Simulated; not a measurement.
**CdHSCl (model structure): what the settings do to the optical spectrum**

How far do the settings move the optical read-outs of CdHSCl (model structure)? The structure is a model built here, which may or may not match a known phase. The cell given below was relaxed beforehand with the program.

Calculated with an electronic-structure code; DFT, PBE, plane-wave PAW, default files, scalar-relativistic, independent-particle optical response without local fields.

**1. Starting point**

The cell holds 4 atoms: 1 Cd, 1 Cl, 1 S and 1 H. Its edges and angles: a = 4.091 Å, b = 4.091 Å, c = 31.394 Å, α = 90.0°, β = 90.0°, γ = 60.0°. All O replaced by S in a single layer of CdHClO. Vacuum lies along c.

Structure file:

```cif
data_structure
_symmetry_space_group_name_H-M 'P 1'
_symmetry_Int_Tables_number 1
_cell_length_a 4.0906
_cell_length_b 4.0906
_cell_length_c 31.3942
_cell_angle_alpha 90.000
_cell_angle_beta 90.000
_cell_angle_gamma 60.000
_cell_volume 454.94
loop_
_atom_site_label
_atom_site_type_symbol
_atom_site_fract_x
_atom_site_fract_y
_atom_site_fract_z
_atom_site_occupancy
Cd1 Cd 0.00000 0.00000 0.29698 1
Cl2 Cl 0.33333 0.33333 0.25216 1
S3 S 0.66667 0.66667 0.33651 1
H4 H 0.66667 0.66667 0.37960 1
```

**2. Spectrum**

With the density converged, the vertical transitions are summed over the zone.

File input.yaml:

```yaml
crystal:
  lattice:
    - [4.0905983873, 0.0, 0.0]
    - [2.0452991936, 3.5425621201, 0.0]
    - [0.0, 0.0, 31.3942088493]
  atoms:
    - { symbol: Cd, position: [0.0, 0.0, 0.2969849779] }
    - { symbol: Cl, position: [0.3333333333, 0.3333333333, 0.2521567486] }
    - { symbol: S, position: [0.6666666667, 0.6666666667, 0.3365118292] }
    - { symbol: H, position: [0.6666666667, 0.6666666667, 0.3795990487] }
  periodic: [true, true, false]
kpoints:
  mp_grid: { grid: [8, 8, 1] }
scf:
  occupations: { method: fixed }
hamiltonian:
  xc: pbe
  pseudopotentials: { kind: paw }
output:
  optics:
    e_range: [0, 15]
    de: 0.05
    sigma: 0.05
    nscf_kmesh: { grid: [15, 15, 1] }
    bands: { spectra_wanted_up_to: 15 }
```

Run with:

```bash
dft run input.yaml --threads 4 --pin off --max-ram 8192MiB --backend cpu --events-out ev --progress --plain --runs-dir out
```

Numbers of over 12 decimals in the logs are rounded to 6 here.

Log:

```text
[...]
Crystal: 4 atoms, lattice volume = 454.940 Å³
Basis set: ecut = 420 eV, 8841 PW (Γ)
Bands: 21, of which v1, the nominal top of the filled ones, is band 17 counted from 1 (16 counted from 0)
[...]
Space group: P3m1 (ITA 156), of the structure as read, at distance tolerance 7.7e-5 Å
k-points: 10 of 64 (time reversal used)
[...]
preconditioner: auto → none  [insulator: Δε(μ)=2.887 eV  Ē_g=10.890 eV  n_scr=16 (ndim 8)  ℏωp=8.9 eV  f_vac=0.796  ε∞_Penn≈1.7]
[...]
SCF 1 converged in 11 iterations: F = -10254.131247 eV  dr2 = 4.02e-12
[...]
SCF converged after 11 iterations
Free energy (F): -10254.131247 eV
[...]
Fermi energy:    -6.216004 eV
[...]
(head of the table of spectra)
# eps_inf(xx yy zz) = 1.649583 1.649583 1.555855
# eps_inf_bands = all
# eps_inf_summed_bands(xx yy zz) = 1.628313 1.628313 1.535353
# eps_inf_completed(xx yy zz) = 1.649583 1.649583 1.555855
# k_sum = mesh_cells
# eps2_relative_error = 0.0009
# eps_inf_relative_error = 0.0048
# f_sum_n_eff(xx yy zz) = 15.849262 15.849262 16.150693 of n_electrons = 34.000000
# f_sum_n_eff_momentum_only(xx yy zz) = 17.666235 17.666235 17.971915
# n_bands = 85
# n_bands_set_by = photon_energy
# valid_up_to_ev = 20.413340
# evaluated_top_ev = 123.400000
# all_electron_strengths = true
# band_completion = completed
# lanczos_steps = 6
# wanted_up_to_ev = 15.000000
# change_inside_cells = 0.0002 (estimated)
```

It took 96 s on 4 threads of Arm Neoverse V2, shared host; peak memory 1.6 GiB; 6.1 min of CPU time.

Numbers from this step:

* static polarisability along x: 1.623 Å
* onset (0.5 % absorbance, or the direct gap if higher): 2.812 eV
* strongest absorbance peak: 5.712 eV
* peak absorbance: 16.85 %
* least direct gap on the mesh: 2.802 eV
* bands summed: 85
* spectra valid up to: 20.41 eV
* program's estimate of the k-sum error in Im epsilon: 0.09 %
* electrons in the f-sum: 15.85

The absorbance of the free sheet, E ∥ x or y has structure finer than the step of the table below, so its rows give means over 0.5 eV, whole bins alone (the curve runs from 0 to 15 eV). Peaks (eV: height): 5.70: 16.7, 6.50: 12.6, 7.10: 9.46, 7.60: 9.63, 8.90: 11.1, 10.10: 9.77, 10.90: 9.94.

Table of absorbance of the free sheet, E ∥ x or y by photon energy; means over each step:

photon energy (eV), absorbance of the free sheet, E ∥ x or y (%) and a bar from the least value:
```
      2.0        0.0 
      2.5        0.0 
      3.0        0.7 ##
      3.5        0.7 ##
      4.0        2.9 #########
      4.5        3.7 ###########
      5.0        6.0 ##################
      5.5        9.2 ############################
      6.0        9.9 ##############################
      6.5        9.9 ##############################
      7.0        7.8 ########################
      7.5        7.8 ########################
      8.0        7.6 #######################
      8.5        8.2 #########################
      9.0        8.0 ########################
      9.5        8.1 ########################
     10.0        7.2 ######################
     10.5        7.8 ########################
     11.0        7.7 #######################
     11.5        7.0 #####################
     12.0        6.6 ####################
     12.5        5.9 ##################
     13.0        6.5 ####################
     13.5        6.2 ###################
     14.0        4.9 ###############
     14.5        4.7 ##############
```

**3. Functional LDA**

The cell stays as it is, so only the potential changes with the functional.

This step: DFT, LDA, plane-wave PAW, default files, scalar-relativistic, independent-particle optical response without local fields.

Edit input.yaml of step 2 so:

```diff
@@ -16,3 +16,3 @@
 hamiltonian:
-  xc: pbe
+  xc: lda
   pseudopotentials: { kind: paw }
```

Log:

```text
[...]
Crystal: 4 atoms, lattice volume = 454.940 Å³
Basis set: ecut = 420 eV, 8841 PW (Γ)
Bands: 21, of which v1, the nominal top of the filled ones, is band 17 counted from 1 (16 counted from 0)
[...]
k-points: 10 of 64 (time reversal used)
[...]
SCF 1 converged in 12 iterations: F = -10048.987722 eV  dr2 = 9.91e-13
[...]
SCF converged after 12 iterations
Free energy (F): -10048.987722 eV
[...]
Fermi energy:    -6.361957 eV
[...]
(head of the table of spectra)
# eps_inf(xx yy zz) = 1.704774 1.704774 1.582241
# eps_inf_bands = all
# eps_inf_summed_bands(xx yy zz) = 1.683458 1.683458 1.561683
# eps_inf_completed(xx yy zz) = 1.704774 1.704774 1.582241
# k_sum = mesh_cells
# eps2_relative_error = 0.0010
# eps_inf_relative_error = 0.0048
# f_sum_n_eff(xx yy zz) = 15.903173 15.903173 16.193856 of n_electrons = 34.000000
# f_sum_n_eff_momentum_only(xx yy zz) = 17.780670 17.780670 18.078383
# n_bands = 84
# n_bands_set_by = photon_energy
# valid_up_to_ev = 20.427061
# evaluated_top_ev = 123.150000
# all_electron_strengths = true
# band_completion = completed
# lanczos_steps = 6
# wanted_up_to_ev = 15.000000
# change_inside_cells = 0.0002 (estimated)
```

It took 96 s on 4 threads; peak memory 1.5 GiB; 6.1 min of CPU time.

This step gave:

```
static polarisability along x                         : 1.761 Å
onset (0.5 % absorbance, or the direct gap if higher) : 2.581 eV
strongest absorbance peak                             : 5.511 eV
peak absorbance                                       : 17.02 %
least direct gap on the mesh                          : 2.575 eV
bands summed                                          : 84
spectra valid up to                                   : 20.43 eV
program's estimate of the k-sum error in Im epsilon   : 0.1 %
electrons in the f-sum                                : 15.90
```

The absorbance of the free sheet has structure finer than the step of the table below, so its rows give means over 0.5 eV, whole bins alone (the curve runs from 0 to 15 eV). Peaks (eV: height): base run 5.70: 16.7, 6.50: 12.6, 7.10: 9.46, 7.60: 9.63, 8.90: 11.1, 10.10: 9.77, 10.90: 9.94; functional LDA 5.50: 16.9, 6.30: 12.7, 7.05: 10.2, 8.65: 11.0, 9.55: 9.84, 10.00: 10.1, 10.75: 9.62.

The runs together. The absorbance of the free sheet by photon energy; means over each step:

| photon energy (eV) | base run (%) | functional LDA (%) |
| --- | --- | --- |
| 2.0 | 0 | 0 |
| 2.5 | 0.00316 | 0.302 |
| 3.0 | 0.698 | 0.744 |
| 3.5 | 0.684 | 1.24 |
| 4.0 | 2.90 | 3.50 |
| 4.5 | 3.73 | 4.89 |
| 5.0 | 5.96 | 7.10 |
| 5.5 | 9.17 | 11.1 |
| 6.0 | 9.92 | 9.11 |
| 6.5 | 9.87 | 9.49 |
| 7.0 | 7.81 | 7.79 |
| 7.5 | 7.83 | 8.13 |
| 8.0 | 7.62 | 7.17 |
| 8.5 | 8.18 | 8.92 |
| 9.0 | 7.96 | 7.14 |
| 9.5 | 8.07 | 8.04 |
| 10.0 | 7.24 | 7.67 |
| 10.5 | 7.79 | 7.91 |
| 11.0 | 7.73 | 7.23 |
| 11.5 | 6.96 | 6.40 |
| 12.0 | 6.60 | 6.24 |
| 12.5 | 5.94 | 5.87 |
| 13.0 | 6.53 | 6.51 |
| 13.5 | 6.23 | 5.53 |
| 14.0 | 4.94 | 4.59 |
| 14.5 | 4.65 | 4.51 |

The static polarisability goes from 1.62 to 1.76 Å, the least direct gap goes from 2.80 to 2.58 eV, the onset goes from 2.81 to 2.58 eV and the strongest peak goes from 5.71 to 5.51 eV, at about the same cost.

**4. Uniaxial strain, x -4.0 %**

How does the response follow a deformation of the cell?

This step: DFT, PBE, plane-wave PAW, default files, scalar-relativistic, independent-particle optical response without local fields.

Edit input.yaml of step 3 so:

```diff
@@ -2,4 +2,4 @@
   lattice:
-    - [4.0905983873, 0.0, 0.0]
-    - [2.0452991936, 3.5425621201, 0.0]
+    - [3.9269744518, 0.0, 0.0]
+    - [1.9634872259, 3.5425621201, 0.0]
     - [0.0, 0.0, 31.3942088493]
@@ -16,3 +16,3 @@
 hamiltonian:
-  xc: lda
+  xc: pbe
   pseudopotentials: { kind: paw }
@@ -23,3 +23,3 @@
     sigma: 0.05
-    nscf_kmesh: { grid: [15, 15, 1] }
+    nscf_kmesh: { grid: [14, 14, 1] }
     bands: { spectra_wanted_up_to: 15 }
```

Log:

```text
[...]
Crystal: 4 atoms, lattice volume = 436.742 Å³
Basis set: ecut = 420 eV, 8577 PW (Γ)
Bands: 21, of which v1, the nominal top of the filled ones, is band 17 counted from 1 (16 counted from 0)
[...]
k-points: 21 of 64 (time reversal used)
[...]
SCF 1 converged in 11 iterations: F = -10254.099526 eV  dr2 = 5.38e-12
[...]
SCF converged after 11 iterations
Free energy (F): -10254.099526 eV
[...]
Fermi energy:    -6.017469 eV
[...]
(head of the table of spectra)
# eps_inf(xx yy zz) = 1.646597 1.651935 1.571099
# eps_inf_bands = all
# eps_inf_summed_bands(xx yy zz) = 1.624945 1.630146 1.550079
# eps_inf_completed(xx yy zz) = 1.646597 1.651935 1.571099
# k_sum = mesh_cells
# eps2_relative_error = 0.0009
# eps_inf_relative_error = 0.0049
# f_sum_n_eff(xx yy zz) = 15.973364 15.940763 16.234710 of n_electrons = 34.000000
# f_sum_n_eff_momentum_only(xx yy zz) = 17.758858 17.729030 18.049879
# n_bands = 84
# n_bands_set_by = photon_energy
# valid_up_to_ev = 20.496736
# evaluated_top_ev = 123.700000
# all_electron_strengths = true
# band_completion = completed
# lanczos_steps = 6
# wanted_up_to_ev = 15.000000
# change_inside_cells = 0.0002 (estimated)
```

The job ended after 3 min (4 threads; peak memory 2.2 GiB).

Numbers from this step:

```
static polarisability along x                         : 1.615 Å
onset (0.5 % absorbance, or the direct gap if higher) : 2.844 eV
strongest absorbance peak                             : 5.922 eV
peak absorbance                                       : 16.38 %
least direct gap on the mesh                          : 2.809 eV
spectra valid up to                                   : 20.50 eV
program's estimate of the k-sum error in Im epsilon   : 0.09 %
electrons in the f-sum                                : 15.97
```

The atoms keep their fractional positions in the strained cell; they aren't relaxed.

The static polarisability stays at 1.62 Å, the least direct gap goes from 2.80 to 2.81 eV, the onset goes from 2.81 to 2.84 eV and the strongest peak goes from 5.71 to 5.92 eV, at 1.8 times the base run's time.

**5. The ladder**

Times are for 4 threads of Arm Neoverse V2, shared host. Results by setting:

| no. | run | static polarisability along x (Å) | onset (0.5 % absorbance, or the direct gap if higher) (eV) | least direct gap on the mesh (eV) | strongest absorbance peak (eV) | time | memory (GiB) |
| --- | --- | --- | --- | --- | --- | --- | --- |
| 1 | spectrum | 1.623 | 2.812 | 2.802 | 5.712 | 96 s | 1.6 |
| 2 | functional LDA | 1.761 | 2.581 | 2.575 | 5.511 | 96 s | 1.5 |
| 3 | uniaxial strain, x -4.0 % | 1.615 | 2.844 | 2.809 | 5.922 | 3 min | 2.2 |

**6. Results**

```
static polarisability along x                         : 1.62 Å
onset (0.5 % absorbance, or the direct gap if higher) : 2.81 eV
strongest absorbance peak                             : 5.71 eV
peak absorbance                                       : 16.8 %
```

In words: The static polarisability moves most in “functional LDA” (+8 %). It changes by under 1 % in “uniaxial strain, x -4.0 %”. In the base run the highest peak of the absorbance is 16.8 % of normally incident light, at 5.71 eV (E ∥ x, up to 15 eV). Across the runs of step 5 the static polarisability along x runs from 1.62 Å (uniaxial strain, x -4.0 %) to 1.76 Å (functional LDA), while the wall time spans a factor of 1.8. Excitons and phonon-assisted transitions are missing, and so are local fields; PBE gaps are as a rule too small, which pulls the onset down and the polarisability up. In the base run ε includes the program's bounded estimate of what the bands above those summed add. In the base run the cell is 31.4 Å high, and the in-plane polarisability is (ε − 1) times that height over 4π; a run in another cell uses its own height.

[Logs are printed without paths, hosts, clocks, repeated set-up lines and the standing remarks that a program may print on its own settings, such as how far it seeks lower states.]

[Hosts, paths, dates, database ids (printed as entryN), source tags and the programs' standing remarks are cut or masked in the printed files.]
